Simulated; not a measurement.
# Mg_K (+1) in a 64-atom cell of KCl (Fm-3m), part 2 of 2

Aim: the structure, spin and electronic states of Mg_K in KCl (Fm-3m) with charge +1. The model is a cell of 64 host atoms with 1 K taken out and 1 Mg put in.

Plane-wave PAW DFT, PBE; relaxation and single points of a defect supercell at fixed charge in a uniform background.

So far: Starting point; Relaxation, PBE.

### 3. Single point

Level of this step: plane-wave PAW DFT, PBE; single point of a charged defect supercell on the structure relaxed with PBE; PAW set soft_1.

This run also reports how far each state near the gap is spread.

File qp1.point/input.yaml:

```yaml
crystal:
  checkpoint: "../qp1.relax_smeared.run"
  host: checkpoint
total_charge: 1
basis:
  ecutwfc: 420
  xc_grid: 2
hamiltonian:
  xc: pbe
  pseudopotentials: { kind: paw, paw: { folder: soft_1 } }
kpoints:
  mp_grid: { grid: [1, 1, 1] }
scf:
  occupations: { method: fermi_dirac, width: 0.01 }
  max_iter: 60
output:
  forces: true
  eigenvalues: true
  charged_corrections:
    epsilon: 2.28
    static_epsilon: 5.57
    defect_position: [0.5, 0.5, 0.5]
  eigenstates: { localisation: true }
  populations: true
  band_densities: [{ bands: [v1, v1] }, { bands: [c1, c1] }]
  write_density: true
  write_potential: true
  volumetric_format: npy
checkpoint:
  read: "../qp1.relax_smeared.run"
  write: "../qp1.point.run"
  compress: false
  write_wavefunctions: false
  write_every: 100000
```

The run is started by

```console
$ dft run input.yaml --threads 4 --pin off --max-ram 7536MiB --backend cpu --events-out ev --progress --plain --runs-dir out
```

Numbers of over 12 decimals in the logs are rounded to 6 here.

Log:

```text
[...]
crystal.checkpoint: the structure is that of <dir>, a `relax` run, at its step 6: its result, under pbe at a charge of 1 e; 64 atoms read, 0 with a starting moment; crystal.structure_sha256 for this input is
[...]
Crystal: 64 atoms, lattice volume = 2076.157 Å³
Basis set: ecut = 420 eV, 40651 PW (Γ), exchange–correlation on 180×180×180 points (8 copies of the dense FFT grid, shifted against one another)
Bands: 320, of which v1, the nominal top of the filled ones, is band 256 counted from 1 (255 counted from 0)
Symmetry: 1 space group operations
[...]
k-points: 1
[...]
Stability of the state it starts from, as read at its close in the unpolarized treatment: not read negative (Ritz values of 1 − χ₀K, real part plus size of imaginary part, from 1.0 to 1.2, by its mixing steps under no symmetry)
[...]
SCF iter   1: F=—  HF=-84267.791906 eV  |F-HF|=—  |Δ(HF+E_count)|=         —  Δρ=8.43e-7  dr2=2.14e-8  ethr=1.32e-11  ⟨swp⟩=5.0  Hψ=788  notcnv=0
[...]
SCF iter   2: F=-84267.791906 eV  HF=-84267.791906 eV  |F-HF|=1.60e-10  |Δ(HF+E_count)|=   5.21e-9  Δρ=2.47e-7  dr2=1.95e-9  ethr=4.17e-12  ⟨swp⟩=8.0  Hψ=1689  notcnv=0
SCF 1 converged in 2 iterations: F = -84267.791906 eV  dr2 = 1.95e-9
[...]
SCF converged after 2 iterations
Free energy (F): -84267.791906 eV
[...]
Internal energy: -84267.791906 eV  (E = F + TS)
E sigma→0 (E₀):  -84267.791906 eV
Fermi energy:    3.031968 eV
[...]
--- Forces (eV/Å), atoms counted from 1 ---
  atom   1  K     -0.00005329    -0.00012707     0.00034737
  atom   2  K      0.00022251    -0.00024313     0.00022065
  [... 24 atoms left out ...]
  atom  27  K      0.00034613    -0.00041484    -0.00060669
  [... 3 atoms left out ...]
  atom  31  Cl    -0.00006573     0.00032035    -0.00149960
  [... 10 atoms left out ...]
  atom  42  K     -0.00054980     0.00052595    -0.00019546
  [... 3 atoms left out ...]
  atom  46  Cl     0.00005250     0.00045429    -0.00108204
  [... 6 atoms left out ...]
  atom  53  Cl     0.00038815     0.00018328     0.00194002
  [... 3 atoms left out ...]
  atom  57  Mg    -0.00170233    -0.00122483     0.00546057
  atom  58  K     -0.00041673    -0.00043535    -0.00052525
  [... 2 atoms left out ...]
  atom  61  Cl     0.00018856     0.00045802     0.00268395
  atom  62  Cl     0.00094057    -0.00076996    -0.00122613
  atom  63  Cl    -0.00108747    -0.00020672    -0.00121005
  [... 1 atom left out ...]
  max |Σ_I F_I| component: 4.04e-5 eV/Å
--- Charged-cell corrections in eV (Makov–Payne, q = +1.000 e, ε = 2.280 of the electrons, 5.570 with the ions) ---
[...]
E_corr1          = +0.702325  (monopole, q²α_M/2εL)
  F Makov-Payne    = n/a  (the rows are of the electrons' constant alone; dft place-levels tells what screens the charge)
[...]
--- Band table (eV) ---
[...]
--- Löwdin populations: 64 sites ---
  site symbol       q [e]
     0      K      8.2209
     1      K      8.2228
  [... 24 atoms left out ...]
    26      K      8.2245
  [... 3 atoms left out ...]
    30     Cl      7.6994
  [... 10 atoms left out ...]
    41      K      8.2246
  [... 3 atoms left out ...]
    45     Cl      7.6994
  [... 6 atoms left out ...]
    52     Cl      7.6994
  [... 3 atoms left out ...]
    56     Mg      8.4925
    57      K      8.2246
  [... 2 atoms left out ...]
    60     Cl      7.6994
    61     Cl      7.6994
    62     Cl      7.6995
  [... 1 atom left out ...]
  spilling = 0.003471 (of n_electrons = 512.000000)
--- Band densities, each state counted as filled ---
  window                                       electrons  max residual (eV)  cut levels
  bands: [v1, v1]                               2.000000             3.0e-9           1
  bands: [c1, c1]                               2.000000             1.8e-5           0
```

Elapsed: 12 s, on 4 threads of Arm Neoverse V2, shared host; peak memory 2.1 GiB.

From eigenstates.tsv, first k-point; energies on the run's zero. The participation number counts the atoms that a state is spread over, of 64; bands count from 0.

| spin | band | energy (eV) | occupation | participation | largest share on | share |
| --- | --- | --- | --- | --- | --- | --- |
| both | 250 | 0.512 | 2.00 | 23.1 | Cl8 | 0.07 |
| both | 251 | 0.512 | 2.00 | 22.8 | Cl48 | 0.08 |
| both | 252 | 0.512 | 2.00 | 22.8 | Cl16 | 0.08 |
| both | 253 | 0.596 | 2.00 | 26.5 | Cl6 | 0.06 |
| both | 254 | 0.596 | 2.00 | 26.2 | Cl6 | 0.06 |
| both | 255 | 0.596 | 2.00 | 25.8 | Cl5 | 0.06 |
| both | 256 | 5.457 | 0.00 | 53.6 | Mg57 | 0.05 |
| both | 257 | 6.647 | 0.00 | 22.5 | Mg57 | 0.16 |
| both | 258 | 6.810 | 0.00 | 27.4 | K49 | 0.13 |
| both | 259 | 6.810 | 0.00 | 27.4 | K41 | 0.12 |
| both | 260 | 7.022 | 0.00 | 42.4 | K19 | 0.04 |

Under PBE at the zone centre alone, the highest filled state is spread over 26 of 64 atoms, and the lowest empty one, 4.86 eV above it, is spread over 54 of 64 atoms.

Valence electrons by atom (Löwdin), nearest atoms first, with the excess over far atoms of the same element, which can also hold differences between inequivalent host sites (the log counts sites from 0):

| atom | distance from the centre (Å) | electrons | excess |
| --- | --- | --- | --- |
| Mg57 | 0.01 | 8.493 | - |
| Cl61 | 2.61 | 7.699 | -0.018 |
| Cl31 | 2.61 | 7.699 | -0.018 |
| Cl46 | 2.62 | 7.699 | -0.018 |
| Cl62 | 2.62 | 7.699 | -0.018 |
| Cl63 | 2.62 | 7.699 | -0.018 |
| Cl53 | 2.63 | 7.699 | -0.018 |
| K27 | 4.48 | 8.225 | 0.003 |

Smooth density of the highest filled band in the ac plane at fractional y = 0.500, through the centre, with atoms of K and Cl and Mg within 0.45 Å of it.

Ten steps, logarithmic in the rise over the least value, from '0' (0.00 × 1e-3 Å⁻³) to '9' (5.62 × 1e-3 Å⁻³), each cell a mean:
```
110024799999742001010135899998631001
000013568876531000000024678876420000
221001234443210000000001344443100012
654210001111000001110000011110001345
987521000000001233433100000000013679
998631012110013567776420001210025799
998631001100024788788631001100025799
987521000000024688787531000000013578
554210000111112467765311111100001345
111000013455420123331013455421000011
100000135788752000100136788642100001
100000246778864200001257877753100001
210000246888863100000247888753100001
000000134677641001110025677642000000
322100012344310134442102343310000123
765310000011012567776421010000012456
997531000000024688787531000000024689
898641001110014677787531001100025799
998631012100002355654310000110024799
876420000000000122222100000000013568
443100012221100000000000122221001234
110001345654320000000012456654210001
000013678987631000000024689987521000
210025799899742012120136899998631002
```
Columns run along a (12.8 Å), rows up along c (12.8 Å). Atoms in or near the plane, at fractional coordinates: K at (0.00, 0.00), K at (0.25, 0.25), Cl at (0.00, 0.25), Cl at (0.26, 0.00), K at (0.00, 0.50), K at (0.25, 0.75), Cl at (0.00, 0.74), Cl at (0.30, 0.50), K at (0.50, 0.00), K at (0.75, 0.25), Cl at (0.50, 0.29), Cl at (0.74, 0.00), Mg at (0.50, 0.50), K at (0.75, 0.75) and more.

Smooth density of the lowest empty band in the ac plane at fractional y = 0.500, through the centre, with atoms of K and Cl and Mg within 0.45 Å of it.

Ten steps, logarithmic in the rise over the least value, from '0' (0.01 × 1e-2 Å⁻³) to '9' (1.02 × 1e-2 Å⁻³), each cell a mean:
```
641343025775034346663342377650244225
224554311331356666666664223302445432
445555443345567778877766543334455544
234455443356667777777776654334555433
320344314324666666666666532432444202
663034147752455322222455336762342056
874045425662231377676023146642443167
641456653211330378886023212245665225
134566665433333334542343333466666542
246677765200146778887652001356777653
635777763377527898899852676156777635
864788761478727989989855886246787637
854787762589727998989854887246787637
435777764156337899998851564156777643
345677765311245666666653112466776653
113566665323332156763133323456665421
762255532430230488897013214324554147
774034236762342156564034147751342167
552134246642555543334555425761343045
102344422235667777777766642223444310
344555444455667778877776654444555444
344555432124566777777765431123455544
323454204552245544444553146520344422
651343036786023168884230477651244236
```
Columns run along a (12.8 Å), rows up along c (12.8 Å). Atoms in or near the plane, at fractional coordinates: K at (0.00, 0.00), K at (0.25, 0.25), Cl at (0.00, 0.25), Cl at (0.26, 0.00), K at (0.00, 0.50), K at (0.25, 0.75), Cl at (0.00, 0.74), Cl at (0.30, 0.50), K at (0.50, 0.00), K at (0.75, 0.25), Cl at (0.50, 0.29), Cl at (0.74, 0.00), Mg at (0.50, 0.50), K at (0.75, 0.75) and more.

Electrostatic potential energy in the ac plane at fractional y = 0.500, through the centre, with atoms of K and Cl and Mg within 0.45 Å of it. With pseudopotentials it is smooth inside the atoms' cores, unlike the true potential.

Values in eV, 13 rows by 16 columns, each cell a mean:
```
-23   1   6 -12 -21   3   4 -16 -22   1   5 -16 -18   5   4 -17
  5   6   6   5   5   6   6   5   4   6   6   5   5   6   6   5
-15   5   4 -14 -21   1   6   4   3   6   3 -16 -20   2   6 -10
-31   2   3 -25 -32  -2   5 -25 -32   1   3 -26 -32  -1   5 -24
  3   6   6   3   2   6   6  -9 -15   5   6   3   2   5   6   4
-11   3   6   5  -8  -4   5  -6 -10   3   1 -10   3   6   4  -8
-36  -3   6   0 -35 -26   1 -29 -38  -1 -16 -37  -9   6   1 -31
 -4   4   6   6  -2   2   5  -1  -4   5   4  -3   5   6   5  -2
 -1   6   5  -1  -3   5   6 -15 -21   4   6  -1  -3   4   6   1
-34   1   3 -29 -36  -3   5 -20 -27   2   2 -30 -36  -2   5 -27
 -7   6   5  -8 -12   2   6   6   5   6   4  -9 -12   3   6  -3
  3   6   7   5   5   6   5   2   2   5   6   5   5   6   6   4
-30  -1   6 -18 -29   0   3 -25 -32  -1   4 -23 -26   4   3 -24
```
Columns run along a (12.8 Å; values clipped at the 3rd and 97th percentile), rows up along c (12.8 Å). Atoms in or near the plane, at fractional coordinates: K at (0.00, 0.00), K at (0.25, 0.25), Cl at (0.00, 0.25), Cl at (0.26, 0.00), K at (0.00, 0.50), K at (0.25, 0.75), Cl at (0.00, 0.74), Cl at (0.30, 0.50), K at (0.50, 0.00), K at (0.75, 0.25), Cl at (0.50, 0.29), Cl at (0.74, 0.00), Mg at (0.50, 0.50), K at (0.75, 0.75) and more.

From the caveats of place-levels on the PBE run of this state at the zone centre alone, each cut to its opening words:

- charge +1: it parts from the run at its places by a charge that spreads by about 4.1 Å along one vector (2.2 Å or more is wide), by its potential at epsilon 2.28, taken [...]
- charge +1: its only k-point is the zone centre, where a defect's energies can be off by tenths of an eV or more

### 4. What came out

```
charge                                                                 : +1
total moment                                                           : none, the run has no spin polarisation
energy gained in the first finished relaxation of this state as set up : 2.41 eV, from the randomly displaced start
largest displacement from the ideal sites                              : 0.58 Å
neighbours of Mg57                                                     : Cl 2.61, Cl 2.62, Cl 2.62, Cl 2.62, Cl 2.62, Cl 2.63 Å
move of Mg57 off its site                                              : 0.00 Å
highest filled state at the first k-point                              : spread over 26 of 64 atoms
lowest empty state at the first k-point                                : 4.86 eV above it, spread over 54 of 64 atoms
```

**Reading.** At charge +1 the cell relaxes by 2.41 eV from its start (a figure that depends in part on that start) in its first finished relaxation; after the last one (PBE) atoms stand up to 0.58 Å from the ideal sites; at the first k-point the highest filled state is spread over 26 of 64 atoms and the lowest empty one lies 4.86 eV above it. place-levels (PBE) holds charge +1 at 0 μB. The energy fell by 2.407 eV from the randomly displaced start; against the sites as typed, Cl61 ends farthest off, by 0.58 Å, once the mean shift is taken out. Against a neutral run at the same places, place-levels reads the difference in charge as wide (4.13 Å where it is widest against the cell, wide from 2.21 Å); the carrier so read can be that of either run. Keep in mind: sampling at the zone centre alone can move energies of charged and open-shell states by tenths of an eV or more in cells of this size; PBE makes the gap too small and tends to spread out bound carriers.

[Logs are printed without paths, hosts, clocks, repeated set-up lines and the standing remarks that a program may print on its own settings, such as how far it seeks lower states.]

[Hosts, paths, dates, database ids (printed as entryN), source tags and the programs' standing remarks are cut or masked in the printed files.]

[A defect's name tells the site on which it was built; relaxed atoms can leave that site.]

[For some hosts the program warned that the k-mesh of the response run may be too coarse for force constants and the static dielectric constant; such warnings are not shown here.]
